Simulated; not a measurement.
# Angle-resolved view of the (100) face of bcc Ta (10-atom slab), part 3 of 3

How far below the vacuum do the levels of the (100) face of bcc Ta (10-atom slab) lie, and where along the normal do they sit? Spin–orbit coupling is left out of the bands unless a step names it.

DFT, PBEsol, plane-wave PAW, default files, scalar-relativistic.

So far, work function, upper face (eV): step 2 (relaxation) 3.86.

## Step 3: Layer-resolved bands, DOS and potential (continued)

The planar mean, electrostatic potential oscillates, so the rows of the table below give means over windows of 1.6 Å about each position, cut where the curve ends. Its maxima inside the range that stand out by 2 % of the span (Å: eV): 7.5: -10.6, 9.0: -7.44, 10.6: -6.83, 12.3: -7.00, 13.9: -6.94, 15.5: -7.00, 17.3: -6.83, 18.9: -7.44, 20.3: -10.6. Its minima: 6.8: -13.9, 8.1: -13.5, 9.7: -13.2, 11.5: -13.1, 13.1: -13.0, 14.8: -13.0, 16.4: -13.1, 18.1: -13.2, 19.7: -13.5, 21.0: -13.9.

From the Fermi level. The planar mean, electrostatic potential by z; means over each step:

z (Å), planar mean, electrostatic potential (eV) and a bar from the least value:
```
     0.80        3.9 ##############################
     2.40        3.9 ##############################
     4.00        3.7 ##############################
     5.60       -1.1 #####################
     7.20      -12.1 
     8.80      -10.3 ###
    10.40       -9.8 ####
    12.00       -9.9 ####
    13.60       -9.9 ####
    15.20       -9.9 ####
    16.80       -9.9 ####
    18.40      -10.2 ###
    20.00      -11.7 #
    21.60       -7.5 #########
    23.20        3.1 #############################
    24.80        3.8 ##############################
    26.40        3.9 ##############################
```

Shapes are the site's partial DOS without matrix elements, which overweights lines from ligand s bands. The intensity, Ta L-beta5 by emission energy less the core level's binding energy, zero at the Fermi level; read off at these points:

```tsv
emission energy less the core level's binding energy (eV)	intensity, Ta L-beta5 (% of the unpolarised maximum)
-9.50	12.2
-9.00	13.9
-8.50	16.0
-8.00	18.5
-7.50	21.6
-7.00	25.4
-6.50	30.1
-6.00	35.9
-5.50	42.9
-5.00	51.1
-4.50	60.2
-4.00	69.8
-3.50	79.2
-3.00	87.6
-2.50	94.4
-2.00	98.8
-1.62	100.0
-1.50	99.9
-1.00	97.0
-0.50	90.1
0.00	80.1
0.50	68.7
1.00	57.5
```

Shapes are the site's partial DOS without matrix elements, which overweights lines from ligand s bands. Emission peaks, by row:

```tsv
line	energy (eV)	height (%)
Ta L-beta5	-1.6	100
```

The spectra weight each projected shell by its atomic cross section (Dirac–Hartree–Slater) and angular factor, for linear light with the analyser at 54.7° from the polarisation. Broadening, on top of any smearing of the DOS itself: a Gaussian of 0.2 eV and a Lorentzian of 0.05 eV plus 0.03 times the binding energy (full widths), Fermi edge at 300 K. Each atom is damped by exp[−depth/(λ cos θ)], θ = 0° from the normal, λ from the universal curve. The files freeze Ta 4f, so the spectra stop above those lines. Curves are cut 10 eV under the photon energy, above any shell that the free atom's threshold puts out of reach, or at the lower edge of the window: 9.7 eV at 21.2 eV, 9.7 eV at 100 eV, 9.7 eV at 900 eV, 9.7 eV at 1486.7 eV and 9.7 eV at 5950 eV. A star in tables and legends marks shells that hold the states left over by the projection (1.7 % of the filled ones), a stand-in for orbitals that the files don't project on. Dipole terms alone, which is rough above 3 keV; no background, satellites or final-state effects.

How the area divides among the shells (%):

```tsv
shell	21.2 eV	100 eV	900 eV	1486.7 eV	5950 eV
Ta 6s	0.1	3.0	3.5	3.7	9.6
Ta 5d	99.7	96.8	96.2	96.0	89.8
```

Cross sections used, in Mb an electron:

```tsv
shell	21.2 eV	100 eV	900 eV	1486.7 eV	5950 eV
Ta 6s	0.025	0.0085	5.0e-4	2.3e-4	2.0e-5
Ta 5d	5.2	0.059	0.0029	0.0012	4.0e-5
```

Regions along c: top from 18.9 to 25.1 Å, middle from 11.7 to 16.2 Å.

States with weight above 0.08 nearest the zero at M of the zone, within the window kept, -7.8 to 2.1 eV (levels that the program groups as degenerate share a row):

```tsv
E (eV)	weight, total	weight, top	weight, middle
-1.73	2.00	0.14	0.52
-1.66	2.00	0.21	0.31
-1.59	2.00	0.15	1.36
-1.44	2.00	0.61	0.27
-1.41	2.00	0.33	0.56
-1.28	2.00	0.73	0.33
-1.02	2.00	0.58	0.57
-0.49	2.00	0.41	0.58
0.26	2.00	0.27	0.48
1.11	2.00	0.16	1.07
```

States with weight above 0.08 nearest the zero at Γ of the zone, within the window kept, -7.8 to 2.1 eV (levels that the program groups as degenerate share a row):

```tsv
E (eV)	weight, total	weight, top	weight, middle
-0.49	1.00	0.15	0.31
0.00	1.00	0.49	0.00
0.01	1.00	0.49	0.00
0.42	1.00	0.34	0.07
0.45	1.00	0.38	0.01
0.56	2.00	0.14	0.51
0.63	2.00	0.14	0.62
0.67	2.00	0.45	0.71
0.75	2.00	0.80	0.11
0.80	1.00	0.19	0.23
```

States with weight above 0.08 nearest the zero at X of the zone, within the window kept, -7.8 to 2.1 eV (levels that the program groups as degenerate share a row):

```tsv
E (eV)	weight, total	weight, top	weight, middle
-1.43	2.00	0.49	0.24
-1.42	2.00	0.57	0.21
-1.09	2.00	0.46	0.30
-0.81	2.00	0.41	0.94
-0.68	2.00	0.34	0.95
0.05	2.00	0.36	0.50
0.10	2.00	0.44	0.37
0.89	2.00	0.25	0.69
0.95	2.00	0.28	0.57
1.58	2.00	0.23	0.89
```

The largest force component on a free atom is 0.039 eV/Å, a little over the usual target of 0.03 eV/Å. At the Fermi level the DOS is 12.26 states/eV a cell, and on the broadened curves Ta 5d holds 82 % of the total there.

## Step 4: Summary of results

```
work function                                                                 : 3.87 eV
states held at the top                                                        : 0.00 eV at Γ (49 % on each face); 0.01 eV at Γ (49 % on each face); 0.45 eV at Γ (38 % on each face); 0.75 eV at Γ (40 % on each face)
Ta 5d centre of the filled part above −10 eV, from the plotted curve, middle  : -1.77 eV
Ta 5d centre of the filled part above −10 eV, from the plotted curve, layer 1 : -1.80 eV
Ta 5d centre of the filled part above −10 eV, from the plotted curve, layer 3 : -1.97 eV
```

The Fermi level of the (100) face of bcc Ta (10-atom slab) lies 3.87 eV below the vacuum. 4 levels of weight over 0.3 between −3.0 and 2.1 eV at the labelled points keep to the outer layers (over 36 % in the top region, under 6 % in the middle), as surface states do; of these the nearest to the zero is at 0.00 eV (Γ). At 21.2 eV the valence spectrum has its highest listed peaks within 9.25 eV at 0.7 eV (Ta 5d), 1.4 eV (Ta 5d) and 3.0 eV (Ta 5d). At 1486.7 eV the valence spectrum has its highest listed peaks within 9.25 eV at 0.7 eV (Ta 5d), 1.4 eV (Ta 5d) and 3.0 eV (Ta 5d). The shell named is the one with most of the intensity, cross sections included, not always the one with most states there. Small or evenly spaced maxima in the DOS and spectra can be ripples of the k-mesh or the slab's few quantum-well levels. Spin–orbit coupling is left out, which matters for the heavy atoms here.

Run times and hardware (PBEsol, Ta, 10 atoms, cutoff 420 eV), all on 4 threads of AMD EPYC (Zen 3), shared host:

| run | k-mesh | wall time |
| --- | --- | --- |
| relaxation of atoms | 10×10×1 | 1.7 min |
| SCF, states at listed k-points, fields at the nuclei and DOS | 12×12×1 | 74 s |

[Logs are printed without paths, hosts, clocks, repeated set-up lines and the standing remarks that a program may print on its own settings, such as how far it seeks lower states.]

[Hosts, paths, dates, database ids (printed as entryN), source tags and the programs' standing remarks are cut or masked in the printed files.]

[Maps of the electrostatic potential energy from the program leave out the sawtooth potential of an applied field or a dipole correction, so their vacuum need not be flat; work functions include it.]
